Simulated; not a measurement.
Entries from a set of simulations; values are calculated unless marked as measured.

```xyz
3
Lattice="3.850 0.000 0.000 -1.925 3.334 0.000 0.000 0.000 17.910" Properties=species:S:1:pos:R:3 subject="Monolayer T-CdCl2: surface electronic structure" method="DFT, PBEsol, plane-wave PAW, scalar-relativistic; PAW set soft_1" program="unnamed code" settings_of_one_run="cutoff 420 eV, 12×12×1 k-mesh, Fermi-Dirac occupations, smearing width 0.02 eV, photon energies (21.2, 150, 1486.7, 8047.8, 9251.7) eV, gaussian fwhm 0.6 eV, lorentzian fwhm at zero 0.05 eV, sample temperature 300 K, light unpolarised, analyser angle 54.7 deg from the beam (unpolarised) or the polarisation (linear), emission gaussian fwhm 0.2 eV, emission angle 60 deg from the normal, DOS method Gaussian, spectral half width 0.1 eV, supercell matrix ([1, 0, 0], [0, 1, 0], [0, 0, 1]), primitive lattice ([3.85, 0.0, 0.0], [-1.925, 3.334198, 0.0], [0.0, 0.0, 17.91]) Å, paw, PAW set soft 1" cost="2 runs, 6.6 s in all on 4 threads of Arm Neoverse V2, shared host (the runs of this entry)" notes="The program’s warnings: xc potential rough in thin density. Spin–orbit coupling is left out, which matters for the heavy atoms here. The affinity uses the Kohn–Sham gap, which is too small, so the true affinity is lower and the true ionisation potential usually higher." ionisation_potential="7.95 eV" electron_affinity_kohn_sham="3.97 eV"
Cl    0.000    2.223   10.361
Cd    1.925    1.111    8.955
Cl    0.000    0.000    7.549
```

[Logs are printed without paths, hosts, clocks, repeated set-up lines and the standing remarks that a program may print on its own settings, such as how far it seeks lower states.]

[Hosts, paths, dates, database ids (printed as entryN), source tags and the programs' standing remarks are cut or masked in the printed files.]

[Maps of the electrostatic potential energy from the program leave out the sawtooth potential of an applied field or a dipole correction, so their vacuum need not be flat; work functions include it.]
